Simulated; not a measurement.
# V_O (site 1) in KSbO3 (R-3), charge 0

One charge state (0) of a vacancy in KSbO3 (R-3), run in a cell of 40 host atoms with 1 O taken out.

Method: plane-wave PAW DFT, r2SCAN; relaxation and single points of a defect supercell.

## 1. Set-up

The cell holds 39 atoms: 8 K, 8 Sb and 23 O. Its edges and angles: a = 10.795 Å, b = 10.795 Å, c = 6.851 Å, α = 66.8°, β = 66.8°, γ = 60.0°. It derives from KSbO3 (space group R-3). Nearest the centre at fractional (0.519, 0.417, 0.687): Sb33 at 2.00 Å, Sb3 at 2.02 Å, O19 at 2.53 Å, K21 at 2.59 Å, O6 at 2.83 Å, O18 at 2.83 Å, K2 at 2.88 Å, O37 at 2.90 Å.

Coordinates:

```xyz
39
Lattice="-5.3974 9.3486 0.0000 -10.7948 0.0000 0.0000 -2.6987 1.5581 6.1013" Properties=species:S:1:pos:R:3 pbc="T T T"
K    -5.3974    3.1162    5.6432
K    -5.3974    3.1162    0.4581
Sb   -8.0961    4.6743    3.0014
Sb   -2.6987    1.5581    3.0999
O    -4.3045    1.2688    1.9125
O    -6.4903    4.9636    4.1888
O    -7.5437    3.0934    1.9125
O    -3.2511    3.1390    4.1888
O    -4.3440    4.9864    1.9125
O    -6.4508    1.2460    4.1888
K   -10.7948    3.1162    5.6432
K   -10.7948    3.1162    0.4581
Sb  -13.4935    4.6743    3.0014
Sb   -8.0961    1.5581    3.0999
O    -9.7019    1.2688    1.9125
O   -11.8877    4.9636    4.1888
O   -12.9411    3.0934    1.9125
O    -8.6485    3.1390    4.1888
O    -9.7414    4.9864    1.9125
O   -11.8482    1.2460    4.1888
K    -8.0961    7.7905    5.6432
K    -8.0961    7.7905    0.4581
Sb  -10.7948    9.3486    3.0014
Sb   -5.3974    6.2324    3.0999
O    -7.0032    5.9431    1.9125
O    -9.1890    9.6378    4.1888
O   -10.2424    7.7677    1.9125
O    -5.9498    7.8133    4.1888
O    -7.0427    9.6607    1.9125
K   -13.4935    7.7905    5.6432
K   -13.4935    7.7905    0.4581
Sb  -16.1922    9.3486    3.0014
Sb  -10.7948    6.2324    3.0999
O   -12.4006    5.9431    1.9125
O   -14.5864    9.6378    4.1888
O   -15.6398    7.7677    1.9125
O   -11.3472    7.8133    4.1888
O   -12.4401    9.6607    1.9125
O   -14.5469    5.9203    4.1888
```

Known beforehand: the electronic dielectric constant, (3.46, 3.46, 2.79), and the static one, (8.47, 8.47, 6.13), computed on the host (DFPT, PBEsol).

The cell's shortest repeat is 6.9 Å.

## 2. Relaxation, r2SCAN

Each atom starts 0.08 Å or so off its site in a random direction. Forces are taken at the zone centre alone.

The input, q0.relax/input.yaml:

```yaml
crystal:
  lattice:
    - [-2.69870378, 4.67429206, -1.0e-08]
    - [-5.39740755, 0.0, 0.0]
    - [-2.69870378, 1.55809737, 6.10133521]
  atoms:
    - { symbol: K, position: [0.35836087, 0.35836087, 0.92491738] }
    - { symbol: K, position: [0.64163913, 0.64163913, 0.07508262] }
    - { symbol: Sb, position: [0.83602372, 0.83602372, 0.49192883] }
    - { symbol: Sb, position: [0.16397628, 0.16397628, 0.50807117] }
    - { symbol: O, position: [0.16696371, 0.55729748, 0.31345867] }
    - { symbol: O, position: [0.83303629, 0.44270252, 0.68654133] }
    - { symbol: O, position: [0.55729748, 0.96228014, 0.31345867] }
    - { symbol: O, position: [0.44270252, 0.03771986, 0.68654133] }
    - { symbol: O, position: [0.96228014, 0.16696371, 0.31345867] }
    - { symbol: O, position: [0.03771986, 0.83303629, 0.68654133] }
  supercell: [2, 2, 1]
  defects: [{ vacancy: 29 }]
basis:
  ecutwfc: 500
  xc_grid: 2
hamiltonian:
  xc: r2scan
kpoints:
  mp_grid: { grid: [1, 1, 1] }
scf:
  occupations: { method: fixed }
  max_iter: 80
output:
  forces: true
  charged_corrections: { epsilon: [3.46, 3.46, 2.79], static_epsilon: [8.47, 8.47, 6.13] }
relax:
  f_tol: 0.02
  max_steps: 80
  random_displacement: { amplitude: 0.08, seed: 6344 }
checkpoint:
  write: "../q0.relax.run"
  compress: false
  write_wavefunctions: true
  write_every: 100000
```

On the command line:

```console
> dft run input.yaml --threads 4 --pin off --max-ram 6594MiB --backend cpu --events-out ev --progress --plain --runs-dir out
```

Numbers of over 12 decimals in the logs are rounded to 6 here.

Output:

```text
[... repeated set-up lines and file paths are left out, and long positions are rounded to six places ...]
Engine: dft, aarch64-unknown-linux-gnu
Pseudopotentials: kind: paw
Pseudopotential: K, paw, valence charge 9, recommended cutoff 500 eV (meta_gga), K.paw
Pseudopotential: Sb, paw, valence charge 15, recommended cutoff 500 eV (meta_gga), Sb.paw
Pseudopotential: O, paw, valence charge 6, recommended cutoff 500 eV (meta_gga), O.paw
Functional definition: r2SCAN
  parameter k0 = 0.174
  parameter k1 = 0.065
  parameter a1 = 4.9479
  exchange = r2scan_x(k0 = k0, k1 = k1, a1 = a1)
  correlation = r2scan_c
Crystal: 39 atoms, lattice volume = 615.724 Å³
Basis set: ecut = 500 eV, 15669 PW (Γ), exchange–correlation on 160×160×100 points (8 copies of the dense FFT grid, shifted against one another)
Bands: 204, of which v1, the nominal top of the filled ones, is band 165 counted from 1 (164 counted from 0)
Symmetry: 1 space group operations
k-points: 1
Non-local potential: K, projectors of the file, l = 0: 3, l = 1: 2, l = 2: 2
Non-local potential: Sb, projectors of the file, l = 0: 2, l = 1: 2, l = 2: 2, l = 3: 2
Non-local potential: O, projectors of the file, l = 0: 2, l = 1: 2, l = 2: 1
PAW form: soft (Blöchl's): semilocal exchange-correlation on the pseudo side does not see the compensation charge
PAW frozen core: K, regenerated for the run's functional (the file was generated under x = pbe(κ = 0.804, μ = 0.219515), c = pbe(β = 0.066725))
PAW frozen core: Sb, regenerated for the run's functional (the file was generated under x = pbe(κ = 0.804, μ = 0.219515), c = pbe(β = 0.066725))
PAW frozen core: O, regenerated for the run's functional (the file was generated under x = pbe(κ = 0.804, μ = 0.219515), c = pbe(β = 0.066725))
PAW one-centre angular grid: K, 302 points (default); XC on 160 Gauss nodes
PAW one-centre angular grid: Sb, 590 points (default); XC on 160 Gauss nodes
PAW one-centre angular grid: O, 302 points (default); XC on 160 Gauss nodes
Initial density: superposition of atomic densities (neutral atoms: chi_scale 0, normalization atom), corrected by the library's trained network
Initial wavefunctions: pseudopotential atomic-orbital guess
Functional: x = r2scan, c = r2scan; τ floored in thin density (d = 2e-4 eV/Å³)
SCF iter   1: F=—  HF=-77414.523461 eV  |F-HF|=—  |Δ(HF+E_count)|=         —  Δρ=9.17e-3  dr2=5.45e-1  dr2_τ=1.64e0  ethr=1.77e-3  ⟨swp⟩=5.0  Hψ=688  notcnv=0  defer=37
preconditioner: auto → Resta (q_TF=auto, 2.459 Å⁻¹)  ε∞=3.1  [insulator: Δε(μ)=1.989 eV  Ē_g=15.630 eV  n_scr=150 (ndim 8)  ℏωp=22.9 eV  f_vac=0.133  ε∞_Penn≈3.1]
SCF iter   2: F=—  HF=-77415.286863 eV  |F-HF|=—  |Δ(HF+E_count)|=   7.63e-1  Δρ=5.32e-3  dr2=1.18e-1  dr2_τ=9.88e-3  ethr=1.65e-4  ⟨swp⟩=3.0  Hψ=341  notcnv=0  defer=37
SCF iter   3: F=—  HF=-77415.281770 eV  |F-HF|=—  |Δ(HF+E_count)|=   5.09e-3  Δρ=2.17e-3  dr2=2.61e-2  dr2_τ=3.84e-3  ethr=3.57e-5  ⟨swp⟩=3.0  Hψ=283  notcnv=0  defer=37
SCF iter   4: F=—  HF=-77415.278639 eV  |F-HF|=—  |Δ(HF+E_count)|=   3.13e-3  Δρ=6.67e-4  dr2=2.60e-3  dr2_τ=4.52e-4  ethr=7.91e-6  ⟨swp⟩=3.0  Hψ=288  notcnv=0  defer=37
SCF iter   5: F=—  HF=-77415.279174 eV  |F-HF|=—  |Δ(HF+E_count)|=   5.35e-4  Δρ=1.97e-4  dr2=2.95e-4  dr2_τ=2.12e-5  ethr=7.88e-7  ⟨swp⟩=2.0  Hψ=310  notcnv=0  defer=37
SCF iter   6: F=—  HF=-77415.279284 eV  |F-HF|=—  |Δ(HF+E_count)|=   1.10e-4  Δρ=1.28e-4  dr2=1.01e-4  dr2_τ=1.20e-5  ethr=8.95e-8  ⟨swp⟩=2.0  Hψ=288  notcnv=0  defer=37
SCF iter   7: F=-77415.279283 eV  HF=-77415.279283 eV  |F-HF|=7.72e-7  |Δ(HF+E_count)|=   6.58e-7  Δρ=3.97e-5  dr2=9.95e-6  dr2_τ=1.17e-6  ethr=3.03e-9  ⟨swp⟩=3.0  Hψ=778  notcnv=0
SCF 1 converged in 7 iterations: F = -77415.279283 eV  dr2 = 9.95e-6
  greatest PAW one-centre occupation: 0.995 electrons in one spin orbital (limit 2), on the Sb atom at site 23 (counted from 0), in its partial waves of l = 2
relax step   1: F+E_penalty+E_count = -77415.27928271 eV  Δ(F+E_penalty+E_count) = +0.000e0 eV  max|allowed force component| = 4.317e0 eV/Å  Δτ_max = 0.0000 Å  (7 SCF iters, dr2 threshold 1.00e-5 eV, accepted)
[... the SCF cycles and remarks between the steps are left out from here to the last step ...]
relax step   2: F+E_penalty+E_count = -77416.37313224 eV  Δ(F+E_penalty+E_count) = -1.094e0 eV  max|allowed force component| = 2.317e0 eV/Å  Δτ_max = 0.1950 Å  (8 SCF iters, dr2 threshold 1.00e-4 eV, accepted)
relax step   3: F+E_penalty+E_count = -77417.59279236 eV  Δ(F+E_penalty+E_count) = -1.220e0 eV  max|allowed force component| = 5.111e-1 eV/Å  Δτ_max = 0.1769 Å  (7 SCF iters, dr2 threshold 1.00e-4 eV, accepted)
relax step   4: F+E_penalty+E_count = -77417.50252390 eV  Δ(F+E_penalty+E_count) = +9.027e-2 eV  max|allowed force component| = 1.081e0 eV/Å  Δτ_max = 0.2000 Å  (7 SCF iters, dr2 threshold 1.63e-5 eV, rejected (line search))
relax step   5: F+E_penalty+E_count = -77417.67167579 eV  Δ(F+E_penalty+E_count) = -7.888e-2 eV  max|allowed force component| = 3.580e-1 eV/Å  Δτ_max = 0.1000 Å  (10 SCF iters, accepted)
relax step   6: F+E_penalty+E_count = -77417.69105330 eV  Δ(F+E_penalty+E_count) = -1.938e-2 eV  max|allowed force component| = 1.752e-1 eV/Å  Δτ_max = 0.0603 Å  (7 SCF iters, dr2 threshold 8.01e-6 eV, accepted)
relax step   7: F+E_penalty+E_count = -77417.69920833 eV  Δ(F+E_penalty+E_count) = -8.155e-3 eV  max|allowed force component| = 1.082e-1 eV/Å  Δτ_max = 0.0175 Å  (6 SCF iters, dr2 threshold 7.36e-6 eV, accepted)
relax step   8: F+E_penalty+E_count = -77417.70937052 eV  Δ(F+E_penalty+E_count) = -1.016e-2 eV  max|allowed force component| = 6.587e-2 eV/Å  Δτ_max = 0.0513 Å  (7 SCF iters, dr2 threshold 2.81e-6 eV, accepted)
relax step   9: F+E_penalty+E_count = -77417.71214934 eV  Δ(F+E_penalty+E_count) = -2.779e-3 eV  max|allowed force component| = 3.678e-2 eV/Å  Δτ_max = 0.0157 Å  (7 SCF iters, dr2 threshold 1.61e-6 eV, accepted)
relax step  10: F+E_penalty+E_count = -77417.70882833 eV  Δ(F+E_penalty+E_count) = +3.321e-3 eV  max|allowed force component| = 1.361e-1 eV/Å  Δτ_max = 0.0363 Å  (7 SCF iters, dr2 threshold 4.22e-7 eV, rejected (line search))
relax step  11: F+E_penalty+E_count = -77417.71354488 eV  Δ(F+E_penalty+E_count) = -1.396e-3 eV  max|allowed force component| = 2.480e-2 eV/Å  Δτ_max = 0.0168 Å  (9 SCF iters, accepted)
relax step  12: F+E_penalty+E_count = -77417.71050094 eV  Δ(F+E_penalty+E_count) = +3.044e-3 eV  max|allowed force component| = 5.986e-2 eV/Å  Δτ_max = 0.0378 Å  (9 SCF iters, rejected (line search))
[...]
SCF iter   7: F=—  HF=-77417.713930 eV  |F-HF|=—  |Δ(HF+E_count)|=   1.85e-7  Δρ=8.92e-6  dr2=3.26e-7  dr2_τ=3.55e-8  ethr=1.04e-9  ⟨swp⟩=2.0  Hψ=284  notcnv=0  defer=31
SCF iter   8: F=—  HF=-77417.713931 eV  |F-HF|=—  |Δ(HF+E_count)|=   2.81e-7  Δρ=4.33e-6  dr2=1.05e-7  dr2_τ=1.30e-8  ethr=3.03e-11  ⟨swp⟩=5.0  Hψ=698  notcnv=0
SCF iter   9: F=-77417.713931 eV  HF=-77417.713931 eV  |F-HF|=2.01e-9  |Δ(HF+E_count)|=  5.53e-10  Δρ=1.19e-6  dr2=9.22e-9  dr2_τ=1.03e-9  ethr=3.03e-11  ⟨swp⟩=4.0  Hψ=590  notcnv=0
SCF 13 converged in 9 iterations: F = -77417.713931 eV  dr2 = 9.22e-9
relax step  13: F+E_penalty+E_count = -77417.71393073 eV  Δ(F+E_penalty+E_count) = -3.859e-4 eV  max|allowed force component| = 1.555e-2 eV/Å  Δτ_max = 0.0114 Å  (9 SCF iters, accepted)
NSCF: frozen V_eff on 1 k-points
the band table was solved once a step of the walk had ended and its energy, with any forces and stress, was formed, with the checks that follow a solve (949 applications of the Hamiltonian). They found nothing against the state; [...]
iter 1 solved again at ethr=2.81e-12 eV; its pass at ethr=3.10e-3 eV (dr2=9.26e-9 eV) is discarded
SCF iter   1: F=—  HF=-77417.713931 eV  |F-HF|=—  |Δ(HF+E_count)|=         —  Δρ=1.19e-6  dr2=9.22e-9  dr2_τ=1.03e-9  ethr=2.81e-12  ⟨swp⟩=1.0  Hψ=568  notcnv=0
SCF iter   2: F=-77417.713931 eV  HF=-77417.713931 eV  |F-HF|=2.10e-9  |Δ(HF+E_count)|=   2.50e-9  Δρ=6.02e-7  dr2=3.02e-9  dr2_τ=2.65e-10  ethr=2.79e-12  ⟨swp⟩=3.0  Hψ=475  notcnv=0
SCF 14 converged in 2 iterations: F = -77417.713931 eV  dr2 = 3.02e-9
NSCF: frozen V_eff on 1 k-points
the band table was solved once a step of the walk had ended and its energy, with any forces and stress, was formed, with the checks that follow a solve (691 applications of the Hamiltonian). They found nothing against the state; [...]
SCF converged after 2 iterations
Free energy (F): -77417.713931 eV
Harris-Foulkes:  -77417.713931 eV  (|F-HF|=2.10e-9)
Internal energy: -77417.713931 eV  (E = F + TS)
E sigma→0 (E₀):  -77417.713931 eV
Fermi energy:    6.546610 eV
--- Per-component energies (eV) ---
  E_band       = -2712.284017
  E_kinetic    = 7780.327740
  E_local      = -30879.129041  (includes V_loc(G=0)·N_el)
  E_nonlocal   = 4166.574510
  E_hartree    = 12950.544965
  E_xc         = -3785.351827
  E_vxc        = -4754.015987  (∫ρ·V_xc dr)
  E_paw        = -46872.016162  (= ΣΔE_a)
  E_vpaw       = -5227.801012  (= ΣTr[D̂ρ^β])
  E_aug_tail   = 0.023163  (compensation charges beyond the density's cutoff)
  E_vtau       = 300.647061  (kinetic-family band-sum trace: ∫τ·v_τ [+ j·A + Jᵃ·Aᵃ] dr)
  E_ewald      = -20780.431452
  E_core_change = 1.744174  (= ΣΔE_core)
  E_smearing   = -0.000000  (= −TS)
  E_closure    = -0.000000  (closes the sum)
  Σ components = -77417.713931   (vs F -77417.713931, Δ=0.00e0)
--- Forces (eV/Å), atoms counted from 1 ---
  atom   1  K      0.00069963     0.00057679     0.00108137
  atom   2  K      0.00111066    -0.00252884    -0.00410870
  atom   3  Sb    -0.00209436     0.00209825     0.00867092
  atom   4  Sb    -0.00017456     0.01554396    -0.00786093
  atom   5  O      0.00139297    -0.00207740     0.00655701
  atom   6  O      0.00246726     0.00026428    -0.00064010
  atom   7  O     -0.00019055    -0.00466077     0.00140597
  atom   8  O     -0.00383739     0.00039948     0.00641427
  atom   9  O      0.00315086    -0.00095425     0.00303445
  atom  10  O      0.00442949    -0.00074206     0.00803495
  atom  11  K      0.00012009     0.00050741    -0.00464128
  atom  12  K     -0.00096270     0.00115793    -0.00100103
  atom  13  Sb     0.00044151    -0.01222797     0.00265159
  atom  14  Sb     0.00184655    -0.01222827     0.00053015
  atom  15  O      0.00276046    -0.00019168    -0.00576847
  atom  16  O     -0.00151968    -0.00315985    -0.00063830
  atom  17  O      0.00125553    -0.00003735    -0.00181871
  atom  18  O     -0.00188101     0.00359697    -0.00196586
  atom  19  O     -0.00382500    -0.00128428    -0.00835076
  atom  20  O     -0.00145927    -0.00204240    -0.00271121
  atom  21  K     -0.00043545    -0.00231269     0.00194703
  atom  22  K     -0.00212318    -0.00007999     0.00114019
  atom  23  Sb    -0.01061440     0.00696738    -0.00596349
  atom  24  Sb    -0.00422954     0.00764335    -0.00196517
  atom  25  O      0.00038036    -0.00152087     0.00445975
  atom  26  O     -0.00337782     0.00233413     0.00028957
  atom  27  O     -0.00029907    -0.00109431     0.00094832
  atom  28  O     -0.00047119    -0.00340891     0.00043911
  atom  29  O      0.00447859     0.00116812     0.00513311
  atom  30  K     -0.00210115     0.00231788    -0.00199723
  atom  31  K      0.00119516     0.00267128    -0.00050487
  atom  32  Sb     0.01206002    -0.00682391     0.00033096
  atom  33  Sb     0.00277803    -0.00140004     0.00911274
  atom  34  O     -0.00077320    -0.00163841    -0.00495660
  atom  35  O      0.00017042    -0.00238744     0.00033852
  atom  36  O      0.00253353     0.00620982    -0.00377051
  atom  37  O      0.00073824     0.00516762    -0.00033555
  atom  38  O     -0.00383790     0.00041818    -0.00502739
  atom  39  O      0.00043383     0.00321818     0.00138609
  max |Σ_I F_I| component: 5.41e-4 eV/Å
--- Band table (eV) ---
  k-point 0: bands = ["-23.9046", "-23.8456", "-23.7406", "-23.7157", [... 196 left out ...] "15.0377", "15.1540", "15.3346", "15.4498"]
--- Relaxed structure (13 steps of the walk, 10 accepted, 0 SCFs on fresh bases) ---
  F+E_penalty+E_count = -77417.71393073 eV   max|allowed force component| = 1.555e-2 eV/Å
  atoms:
    - { symbol: K, position: [0.183652, 0.179671, 0.923541] }
    - { symbol: K, position: [0.324208, 0.307922, 0.071630] }
    - { symbol: Sb, position: [0.412526, 0.419671, 0.445750] }
    - { symbol: Sb, position: [0.082179, 0.085924, 0.509617] }
    - { symbol: O, position: [0.084614, 0.281541, 0.314640] }
    - { symbol: O, position: [0.431069, 0.231637, 0.674181] }
    - { symbol: O, position: [0.265651, 0.478641, 0.296559] }
    - { symbol: O, position: [0.218764, 0.027549, 0.688378] }
    - { symbol: O, position: [0.487309, 0.071134, 0.313056] }
    - { symbol: O, position: [0.025651, 0.415619, 0.683921] }
    - { symbol: K, position: [0.168310, 0.680197, 0.925479] }
    - { symbol: K, position: [0.319485, 0.823455, 0.084429] }
    - { symbol: Sb, position: [0.415231, 0.912197, 0.508729] }
    - { symbol: Sb, position: [0.076497, 0.586306, 0.507233] }
    - { symbol: O, position: [0.086275, 0.778482, 0.315863] }
    - { symbol: O, position: [0.407766, 0.727549, 0.721267] }
    - { symbol: O, position: [0.278144, 0.980084, 0.322081] }
    - { symbol: O, position: [0.232470, 0.519973, 0.662247] }
    - { symbol: O, position: [0.486614, 0.567706, 0.294956] }
    - { symbol: O, position: [0.017367, 0.920973, 0.688397] }
    - { symbol: K, position: [0.686075, 0.177598, 0.915166] }
    - { symbol: K, position: [0.820244, 0.325935, 0.079303] }
    - { symbol: Sb, position: [0.916495, 0.420804, 0.494934] }
    - { symbol: Sb, position: [0.587442, 0.078106, 0.499613] }
    - { symbol: O, position: [0.579819, 0.272900, 0.282554] }
    - { symbol: O, position: [0.916230, 0.223600, 0.687948] }
    - { symbol: O, position: [0.777727, 0.478478, 0.326249] }
    - { symbol: O, position: [0.723188, 0.025970, 0.676291] }
    - { symbol: O, position: [0.983281, 0.085546, 0.312141] }
    - { symbol: K, position: [0.673541, 0.678542, 0.939650] }
    - { symbol: K, position: [0.803202, 0.820776, 0.086935] }
    - { symbol: Sb, position: [0.921529, 0.919969, 0.491137] }
    - { symbol: Sb, position: [0.575198, 0.566982, 0.547779] }
    - { symbol: O, position: [0.574441, 0.763039, 0.342111] }
    - { symbol: O, position: [0.917347, 0.724390, 0.691146] }
    - { symbol: O, position: [0.784499, 0.976476, 0.311221] }
    - { symbol: O, position: [0.729511, 0.517752, 0.700284] }
    - { symbol: O, position: [0.971098, 0.592682, 0.319418] }
    - { symbol: O, position: [0.515528, 0.923681, 0.696494] }
```

Wall time 74 s (4 threads of Arm Neoverse V2, shared host); peak memory 1 GiB.

Relaxation path:

```
step  energy less that of the first step (eV)  largest force component (eV/Å)
   1                                   0.0000                          4.3171
   2                                  -1.0938                          2.3173
   3                                  -2.3135                          0.5111
   4                                  -2.2232                          1.0805
   5                                  -2.3924                          0.3580
   6                                  -2.4118                          0.1752
   7                                  -2.4199                          0.1082
   8                                  -2.4301                          0.0659
   9                                  -2.4329                          0.0368
  10                                  -2.4295                          0.1361
  11                                  -2.4343                          0.0248
  12                                  -2.4312                          0.0599
  13                                  -2.4346                          0.0155
```

Relaxation steps 4, 10, 12 were tried and not accepted.

The atoms that moved most (Å, from the sites as typed, ahead of the random displacement, the mean shift of all atoms taken out):

```
atom      dx      dy      dz  length
 Sb3   0.132  -0.120  -0.288   0.339
 O25   0.161  -0.079  -0.195   0.265
Sb33   0.087   0.002   0.236   0.252
 O16  -0.117  -0.024   0.206   0.238
  O7   0.139  -0.144  -0.109   0.228
 O19   0.187   0.026  -0.119   0.223
 O34   0.136  -0.036   0.169   0.220
  O6  -0.160   0.120  -0.081   0.216
```

Final coordinates:

```xyz
39
Lattice="-5.3974 9.3486 0.0000 -10.7948 0.0000 0.0000 -2.6987 1.5581 6.1013" Properties=species:S:1:pos:R:3 pbc="T T T"
K    -5.4231    3.1559    5.6348
K    -5.2672    3.1425    0.4370
Sb   -7.9598    4.5511    2.7197
Sb   -2.7464    1.5623    3.1093
O    -4.3450    1.2813    1.9197
O    -6.6465    5.0803    4.1134
O    -7.4010    2.9455    1.8094
O    -3.3359    3.1177    4.2000
O    -4.2429    5.0434    1.9101
O    -6.4707    1.3054    4.1728
K   -10.7486    3.0154    5.6467
K   -10.8413    3.1183    0.5151
Sb  -13.4611    4.6745    3.1039
Sb   -8.1108    1.5055    3.0948
O    -9.7216    1.2987    1.9272
O   -12.0011    4.9358    4.4007
O   -12.9503    3.1021    1.9651
O    -8.6550    3.2051    4.0406
O    -9.5507    5.0087    1.7996
O   -11.8932    1.2349    4.2001
K    -8.0899    7.8397    5.5837
K    -8.1596    7.7917    0.4839
Sb  -10.8249    9.3391    3.0198
Sb   -5.3621    6.2702    3.0483
O    -6.8380    5.8607    1.7240
O    -9.2156    9.6373    4.1974
O   -10.2432    7.7790    1.9906
O    -6.0088    7.8145    4.1263
O    -7.0730    9.6786    1.9045
K   -13.4960    7.7607    5.7331
K   -13.4299    7.6443    0.5304
Sb  -16.2302    9.3802    2.9966
Sb  -10.7033    6.2308    3.3422
O   -12.2606    5.9032    2.0873
O   -14.6362    9.6528    4.2169
O   -15.6150    7.8189    1.8989
O   -11.4164    7.9110    4.2727
O   -12.5013    9.5761    1.9489
O   -14.6331    5.9047    4.2495
```

The largest force component ends at 0.0155 eV/Å, within the tolerance of 0.02 eV/Å. The energy fell by 2.43 eV, counted from the randomly displaced start.

Neighbours of the ideal centre at the end:

```
atom  distance (Å)
Sb33         1.797
 Sb3         2.334
 O19         2.588
 K21         2.599
  O6         2.641
 O18         2.764
  K2         2.900
 O37         3.018
 O16         3.024
```

(Part 1 of 2 ends here.)

[Logs are printed without paths, hosts, clocks, repeated set-up lines and the standing remarks that a program may print on its own settings, such as how far it seeks lower states.]

[Hosts, paths, dates, database ids (printed as entryN), source tags and the programs' standing remarks are cut or masked in the printed files.]

[A defect's name tells the site on which it was built; relaxed atoms can leave that site.]

[For some hosts the program warned that the k-mesh of the response run may be too coarse for force constants and the static dielectric constant; such warnings are not shown here.]
